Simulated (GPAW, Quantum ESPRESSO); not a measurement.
# O K-edge XANES of KClO3 (R3m), part 5 of 6

Aim: the O K edge of KClO3 (R3m) by two routes, a Lanczos recursion (XSpectra) and a sum over empty bands (GPAW), to see which features are robust.

Quantum ESPRESSO 7.5 and GPAW 26.7.0; core-hole supercells, plane-wave PAW LDA.

So far. Step 12 (The field without a hole (GPAW)): The mesh shows a gap of 5.04 eV, so the hole is first treated in a charged cell, without the excited electron. Step 13 (Spectrum without a core hole, O atom 3 (GPAW)): Main maxima below 24 eV (height): 1.6 eV (3.16), 4.9 eV (1.38), 7.2 eV (0.78), 9.7 eV (1.11) and 20.4 eV (0.84). 

## Step 15: Spectrum with FCH, O atom 3 (GPAW)

Level of this step: X-ray absorption from dipole matrix elements to empty bands, plane-wave PAW LDA (GPAW).

The holes are 5.8 Å apart. The excited electron is left out and a uniform background balances the charge. After the field has converged, empty bands are computed with the density fixed and the dipole matrix elements are summed.

xas.py

```python
import numpy as np
from ase import Atoms
from ase.parallel import parprint, paropen
from gpaw import GPAW, PW, FermiDirac, Mixer, MixerDif, setup_paths
from gpaw.test import gen
setup_paths.insert(0, '.')
gen('O', name='fch1s', xcname='LDA', corehole=(1, 0, 1), write_xml=True)
from gpaw.mpi import world
world.barrier()

atoms = Atoms('K2Cl2O6',
    cell=[[-5.8240164, 0, 0],
     [2.9120082, -5.04374615, 0],
     [2.9120082, -1.68124872, 6.0698068]],
    scaled_positions=[[0.4907315, 0.5092685, 0.4721945],
     [0.9907315, 0.0092685, 0.9721945],
     [0.244568, 0.755432, 0.733704],
     [0.744568, 0.255432, 0.233704],
     [0.4144305, 0.0016785, 0.8271825],
     [0.9144305, 0.5016785, 0.3271825],
     [0.4144305, 0.5855695, 0.8271825],
     [0.9144305, 0.0855695, 0.3271825],
     [0.9983215, 0.5855695, 0.8271825],
     [0.4983215, 0.0855695, 0.3271825]],
    pbc=True)
atoms.calc = calc = GPAW(legacy_gpaw=True, mode=PW(500), xc='LDA', setups={4: 'fch1s'},
    kpts={'size': (4, 4, 4), 'gamma': True}, occupations=FermiDirac(0.02),
    charge=0, mixer=Mixer(0.1, 5, 50), maxiter=150,
    convergence={'density': 0.0001}, txt='scf.txt')
energy = atoms.get_potential_energy() + calc.get_reference_energy()
ef = calc.get_fermi_level()
out = dict(energy=energy, fermi=ef, forces=atoms.get_forces().tolist())
parprint(f'all-electron energy {energy:.4f} eV, Fermi level {ef:.4f} eV')
ev = np.array([[calc.get_eigenvalues(k, s) for k in range(len(calc.get_ibz_k_points()))] for s in range(calc.get_number_of_spins())])
out['homo'], out['lumo'], out['counts'] = ev[ev < ef].max(), ev[ev > ef].min(), sorted(set((ev < ef).sum((0, 2)).tolist()))
out['filled'] = (ev[:, 0] < ef).sum(1).tolist()

from ase.units import Ha
from gpaw.xas import dipole_matrix_elements
nb = int(calc.get_number_of_electrons() / 2) + 109
top, nb = nb, nb + 8 + nb // 12
nscf = calc.fixed_density(kpts={'size': (5, 5, 5), 'gamma': True}, nbands=nb,
    convergence={'bands': top, 'eigenstates': 1e-5}, maxiter=60, txt='nscf.txt')
cell = atoms.cell.array
ops = [cell.T @ U.T @ np.linalg.inv(cell.T) for U in nscf.wfs.kd.symmetry.op_scc]
filled = [34]  # bands filled in the ground state, by spin
E = np.arange(-6, 34, 0.1)
fwhm = np.interp(E, [4, 25], [0.9, 3.5])
Y, X, zero, highest = 0, 0, 1e9, 1e9
for spin in range(nscf.get_number_of_spins()):
    wfs = nscf.wfs
    A = dipole_matrix_elements(wfs.setups[4])
    eps = np.zeros((wfs.kd.nibzkpts, nb))
    d = np.zeros((3, A.shape[1], wfs.kd.nibzkpts, nb), complex)
    for kpt in wfs.kpt_u:
        if kpt.s == spin and 4 in kpt.P_ani:
            eps[kpt.k] = kpt.eps_n * Ha
            d[:, :, kpt.k] = (kpt.weight * wfs.nspins / 2) ** 0.5 * np.inner(A, kpt.P_ani[4])
    world.sum(eps)
    world.sum(d)
    T = np.einsum('amkn,bmkn->abkn', d, d.conj()).real
    T = sum(np.einsum('ai,ijkn,bj->abkn', R, T, R) for R in ops) / len(ops)
    empty = np.ones_like(eps, bool) & (np.arange(nb) >= filled[spin])
    zero, highest = min(zero, eps[empty].min()), min(highest, eps[:, top - 1].min())
    lines = [(eps, T, empty)] if spin == 0 else lines + [(eps, T, empty)]
for eps, T, empty in lines:
    f = np.einsum('aakn->akn', T).reshape(3, -1)
    x = eps.ravel() - zero
    w = np.interp(x, E, fwhm) / 2.35482
    g = np.exp(-0.5 * ((E[:, None] - x) / w) ** 2) / (w * (2 * np.pi) ** 0.5)
    Y = Y + (f * empty.ravel()) @ g.T
    X = X + (f * ~empty.ravel()) @ g.T
out.update(E=E.round(2).tolist(), xas=Y.tolist(), xes=X.tolist(), zero=zero, valid=highest - zero, nk=len(eps), nb=nb)
for i in range(0, len(E), 10):
    parprint(f'{E[i]:7.2f}', *(f'{v:10.3e}' for v in Y[:, i]))
import json
with paropen('out.json', 'w') as f:
    json.dump(out, f)
```

The run is started by

```bash
OMP_NUM_THREADS=1 mpirun -n 4 gpaw python xas.py
```

Numbers of over 12 decimals in the logs are rounded to 6 here.

The program printed:

```text
Input parameters:
  convergence: {density: 0.0001}
  kpts: {gamma: True,
         size: (4, 4, 4)}
  maxiter: 150
  mixer: {backend: pulay,
          beta: 0.1,
          method: separate,
          nmaxold: 5,
          weight: 50}
  mode: {ecut: 500.0,
         name: pw}
  occupations: {fixmagmom: False,
                name: fermi-dirac,
                width: 0.02}
  setups: {4: fch1s}

Initialize ...

[... PAW data sets ...]

Reference energy: -69336.380922  # eV

Spin-paired calculation

[... convergence settings ...]
Symmetries present (total): 2
  [... symmetry matrices ...]

64 k-points: 4 x 4 x 4 Monkhorst-Pack grid + [1/8,1/8,1/8]
24 k-points in the irreducible part of the Brillouin zone
       k-points in crystal coordinates                weights
   0:     0.00000000    0.00000000    0.00000000          1/64
   1:     0.00000000    0.00000000    0.25000000          2/64
   2:     0.00000000    0.00000000    0.50000000          1/64
   3:     0.00000000    0.25000000   -0.25000000          2/64
   4:     0.00000000    0.25000000    0.00000000          2/64
   5:     0.00000000    0.25000000    0.25000000          2/64
   6:     0.00000000    0.25000000    0.50000000          2/64
   7:     0.00000000    0.50000000    0.00000000          1/64
   8:     0.00000000    0.50000000    0.25000000          2/64
   9:     0.00000000    0.50000000    0.50000000          1/64
          ...
  23:     0.50000000    0.50000000    0.50000000          2/64

Wave functions: Plane wave expansion
  Cutoff energy: 500.000 eV
  Number of coefficients (min, max): 4508, 4553
  Pulay-stress correction: 0.000000 eV/Ang^3 (de/decut=0.000000)
  Using FFTW library
  Wavefunction extrapolation:
    Improved wavefunction reuse through dual PAW basis

Occupation numbers: Fermi-Dirac:
  width: 0.0200  # eV

Eigensolver
   Davidson(niter=2)

Densities:
  Coarse grid: 36*36*36 grid
  Fine grid: 72*72*72 grid
  Total Charge: 1.000000

Density mixing:
  Method: separate
  Backend: pulay
  Linear mixing parameter: 0.1
  old densities: 5
  Width of damping distribution: 1.1
  Damping of long wavelength oscillations: 50

[... Hamiltonian set-up ...]
Number of atoms: 10
Number of atomic orbitals: 42
Number of bands in calculation: 42
Number of valence electrons: 68
Bands to converge: occupied

... initialized

Initializing position-dependent things.

Density initialized from atomic densities
Creating initial wave functions:
  42 bands from LCAO basis set

            K
                   O

             O        O
          O     O       Cl
            Cl    K
           O

Atomic positions and initial magnetic moments

Positions:
   0 K     -0.000000   -3.362497    2.866129    ( 0.0000,  0.0000,  0.0000)
   1 K     -2.912008   -1.681249    5.901033    ( 0.0000,  0.0000,  0.0000)
   2 Cl     2.912008   -5.043746    4.453442    ( 0.0000,  0.0000,  0.0000)
   3 Cl    -2.912008   -1.681249    1.418538    ( 0.0000,  0.0000,  0.0000)
   4 O      0.000000   -1.399165    5.020838    ( 0.0000,  0.0000,  0.0000)
   5 O     -2.912008   -3.080414    1.985935    ( 0.0000,  0.0000,  0.0000)
   6 O      1.700295   -4.344163    5.020838    ( 0.0000,  0.0000,  0.0000)
   7 O     -4.123721   -0.981666    1.985935    ( 0.0000,  0.0000,  0.0000)
   8 O     -1.700295   -4.344163    5.020838    ( 0.0000,  0.0000,  0.0000)
   9 O     -1.700295   -0.981666    1.985935    ( 0.0000,  0.0000,  0.0000)

Unit cell:
           periodic     x           y           z      points  spacing
  1. axis:    yes   -5.824016    0.000000    0.000000    36     0.1350
  2. axis:    yes    2.912008   -5.043746    0.000000    36     0.1350
  3. axis:    yes    2.912008   -1.681249    6.069807    36     0.1686

  Lengths:   5.824016   5.824016   6.938944
  Angles:   65.186776 114.813224 120.000000

Effective grid spacing dv^(1/3) = 0.1563

iter:   1   -79.534539
iter:   2   -73.156216   -0.81  -0.92
iter:   3   -66.265493   -0.61  -1.03
iter:   4   -66.040823   -1.69  -1.36
iter:   5   -65.884222   -1.81  -1.47
iter:   6   -65.894532   -2.02  -1.91
iter:   7   -65.803186   -2.59  -2.03
iter:   8   -65.800729   -3.75  -2.40
iter:   9   -65.798750c  -3.84  -2.54
iter:  10   -65.797938c  -4.19  -2.83
iter:  11   -65.797891c  -5.14  -3.16
iter:  12   -65.797853c  -5.93  -3.36
iter:  13   -65.797828c  -5.91  -3.45
iter:  14   -65.797819c  -6.21  -3.58
iter:  15   -65.797811c  -6.32  -3.69
iter:  16   -65.797804c  -6.93  -3.93
iter:  17   -65.797802c  -6.94  -4.23c
iter:  18   -65.797802c  -8.16c -4.74c

Converged after 18 iterations.

Dipole moment: (-12.703148, 7.412010, 7.024202) |e|*Ang

Energy contributions relative to reference atoms: (reference = -69336.380922)

Kinetic:         +0.133838
Potential:       -5.130419
External:        +0.000000
XC:             -59.696410
Entropy (-ST):   -0.000000
Local:           -1.104811
SIC:             +0.000000
--------------------------
Free energy:    -65.797802
Extrapolated:   -65.797802

Showing only first 2 kpts
 Kpt  Band  Eigenvalues  Occupancy
  0    32      0.79499    2.00000
  0    33      0.90830    2.00000
  0    34      3.68906    0.00000
  0    35      4.62712    0.00000

  1    32      0.73614    2.00000
  1    33      0.90699    2.00000
  1    34      3.73016    0.00000
[...]
Fermi level: 1.66492

Gap: 2.781 eV
Transition (v -> c):
  (s=0, k=0, n=33, [0.00, 0.00, 0.00]) -> (s=0, k=0, n=34, [0.00, 0.00, 0.00])
No difference between direct/indirect transitions

Forces in eV/Ang:
  0 K     0.00000   -0.12758   -0.33781
  1 K     0.00000   -0.02560    0.54244
  2 Cl    0.00000    8.45654   -1.79825
  3 Cl    0.00000   -0.12188    0.76703
  4 O     0.00000   -4.73886    2.62156
  5 O     0.00000    0.08607   -0.19611
  6 O     1.54178   -1.75668   -0.64218
  7 O     0.02418   -0.00829   -0.15534
  8 O    -1.54178   -1.75668   -0.64218
  9 O    -0.02418   -0.00829   -0.15534
Scalar-relativistic atomic LDA calculation for O (Oxygen, Z=8)
Core hole in 1s state (1s occupation: 1.0)
300 radial gridpoints.
|------------------------------------------------|
|------------------------------------------------|
[... the atom generator's iteration count ...]

Energy contributions:
-------------------------
Kinetic:      +54.046737
XC:            -5.876031
Potential:   -102.458324
-------------------------
Total:        -54.287618

state      eigenvalue         ekin         rmax
-----------------------------------------------
1s^1.0 :   -21.731873    30.611423        0.127
2s^2.0 :    -1.594915     4.066245        0.801
2p^4.0 :    -1.067100     3.825706        0.682
-----------------------------------------------
(units: Bohr and Hartree)

Generating PAW setup
Kinetic energy of the core from tauc = 30.636371
Cutoffs:
rc(s)=1.300
rc(p)=1.130
rc(d)=1.170
rc(vbar)=1.300
rc(comp)=1.260
rc(nct)=1.300

Kinetic energy of the core states: 30.611423
Charge: 1.0
Core electrons: 1.0
Valence electrons: 6.0
Pseudo-core charge: 0.000198
Shape function alpha=6.299
Pseudo-electron charge 5.280306
state    eigenvalue         norm
--------------------------------
2s(2) :    -1.594915     1.065643
*s    :    -0.594915
2p(4) :    -1.067100     0.787205
*p    :    -0.067100
*d    :     0.000000
--------------------------------

Diagonalizing with gridspacing h=0.050

state   all-electron     PAW
-------------------------------
2s:      -1.594915    -1.596334
2p:      -1.067100    -1.073375
*d:                   -0.060686
*f:                   -0.013559
-------------------------------
<dir> UserWarning: Initial realspace grid (32,32,36) inconsistent with symmetries.
  warnings.warn(
<dir> UserWarning: Using symmetrized grid: (36,36,36).

  warnings.warn('Using symmetrized grid: ({},{},{}).\n'.format(*N_c))
<dir> UserWarning: Initial realspace grid (32,32,36) inconsistent with symmetries.
  warnings.warn(
<dir> UserWarning: Initial realspace grid (32,32,36) inconsistent with symmetries.
  warnings.warn(
<dir> UserWarning: Using symmetrized grid: (36,36,36).

  warnings.warn('Using symmetrized grid: ({},{},{}).\n'.format(*N_c))
<dir> UserWarning: Using symmetrized grid: (36,36,36).

  warnings.warn('Using symmetrized grid: ({},{},{}).\n'.format(*N_c))
<dir> UserWarning: Initial realspace grid (32,32,36) inconsistent with symmetries.
  warnings.warn(
<dir> UserWarning: Using symmetrized grid: (36,36,36).

  warnings.warn('Using symmetrized grid: ({},{},{}).\n'.format(*N_c))
all-electron energy -69402.1787 eV, Fermi level 1.6649 eV
[...]
31.00  4.716e-05  3.908e-05  4.250e-05
  32.00  4.621e-05  3.628e-05  4.168e-05
  33.00  4.425e-05  3.404e-05  4.092e-05
```

The O K spectrum, O atom 3, full core hole (charged cell) (energy from the lowest empty level; intensity scaled to a mean of 1 over the first 20 eV; polarised curves are means over the symmetry-equivalent atoms):

| E (eV) | isotropic | ε ⊥ c | ε ∥ c |
| --- | --- | --- | --- |
| -2.0 | 0.00 | 0.00 | 0.00 |
| -1.4 | 0.00 | 0.00 | 0.00 |
| -0.8 | 0.20 | 0.24 | 0.11 |
| -0.2 | 3.09 | 3.79 | 1.69 |
| 0.4 | 4.79 | 5.93 | 2.52 |
| 1.0 | 2.47 | 3.24 | 0.92 |
| 1.6 | 2.23 | 2.39 | 1.91 |
| 2.2 | 0.79 | 0.73 | 0.92 |
| 2.8 | 0.28 | 0.26 | 0.32 |
| 3.4 | 0.43 | 0.40 | 0.50 |
| 4.0 | 0.52 | 0.48 | 0.58 |
| 4.6 | 0.57 | 0.46 | 0.78 |
| 5.2 | 0.74 | 0.81 | 0.60 |
| 5.8 | 0.94 | 1.15 | 0.51 |
| 6.4 | 0.95 | 1.16 | 0.52 |
| 7.0 | 1.04 | 1.20 | 0.71 |
| 7.6 | 0.87 | 0.93 | 0.75 |
| 8.2 | 0.78 | 0.77 | 0.80 |
| 8.8 | 0.91 | 0.84 | 1.06 |
| 9.4 | 1.00 | 0.91 | 1.17 |
| 10.0 | 1.01 | 0.95 | 1.11 |
| 10.6 | 1.03 | 0.97 | 1.16 |
| 11.2 | 1.01 | 0.89 | 1.26 |
| 11.8 | 0.90 | 0.73 | 1.24 |
| 12.4 | 0.79 | 0.61 | 1.13 |
| 13.0 | 0.69 | 0.55 | 0.97 |
| 13.6 | 0.60 | 0.52 | 0.75 |
| 14.2 | 0.53 | 0.53 | 0.53 |
| 14.8 | 0.52 | 0.59 | 0.39 |
| 15.4 | 0.56 | 0.66 | 0.36 |
| 16.0 | 0.62 | 0.73 | 0.39 |
| 16.6 | 0.69 | 0.80 | 0.49 |
| 17.2 | 0.78 | 0.86 | 0.63 |
| 17.8 | 0.87 | 0.91 | 0.79 |
| 18.4 | 0.94 | 0.94 | 0.93 |
| 19.0 | 0.97 | 0.96 | 1.01 |
| 19.6 | 0.98 | 0.95 | 1.02 |
| 20.2 | 0.95 | 0.94 | 0.97 |
| 20.8 | 0.92 | 0.92 | 0.92 |
| 21.4 | 0.90 | 0.90 | 0.88 |
| 22.0 | 0.88 | 0.89 | 0.86 |
| 22.6 | 0.86 | 0.86 | 0.85 |
| 23.2 | 0.83 | 0.83 | 0.83 |
| 23.8 | 0.78 | 0.78 | 0.78 |
| 24.4 | 0.72 | 0.73 | 0.72 |
| 25.0 | 0.67 | 0.68 | 0.65 |
| 25.6 | 0.63 | 0.65 | 0.60 |
| 26.2 | 0.61 | 0.63 | 0.57 |
| 26.8 | 0.60 | 0.62 | 0.55 |
| 27.4 | 0.60 | 0.63 | 0.55 |
| 28.0 | 0.60 | 0.63 | 0.56 |
| 28.6 | 0.61 | 0.63 | 0.58 |
| 29.2 | 0.63 | 0.64 | 0.60 |
| 29.8 | 0.63 | 0.64 | 0.62 |
| 30.4 | 0.64 | 0.64 | 0.62 |
| 31.0 | 0.63 | 0.63 | 0.62 |
| 31.6 | 0.62 | 0.62 | 0.62 |

Main maxima below 24 eV (height): 0.2 eV (5.27), 7.0 eV (1.04), 10.8 eV (1.04) and 19.3 eV (0.98). 

The hole costs E(hole) − E(ground) = 532.49 eV, and the lowest empty level of the hole cell on the spectrum's mesh lies at 3.69 eV, which puts the zero at 536.18 eV. With the free-atom term of -8.83 eV for this edge, the photon energy is 527.35 eV.

[end of part 5 of 6]

[Banner, clock and machine lines of the logs are left out without a mark of their own.]

[Logs are printed without paths, hosts, clocks, repeated set-up lines and the standing remarks that a program may print on its own settings, such as how far it seeks lower states.]

[Hosts, paths, dates, database ids (printed as entryN), source tags and the programs' standing remarks are cut or masked in the printed files.]

[Lists of maxima count a maximum above −3 eV only where it reaches 4 % of the highest in the window and stands out from its surroundings by 2 % of it (1.5 % where it reaches 55 %); shoulders and weaker maxima are passed over, and of the rest the first, up to two pre-edge ones and the few strongest are named.]
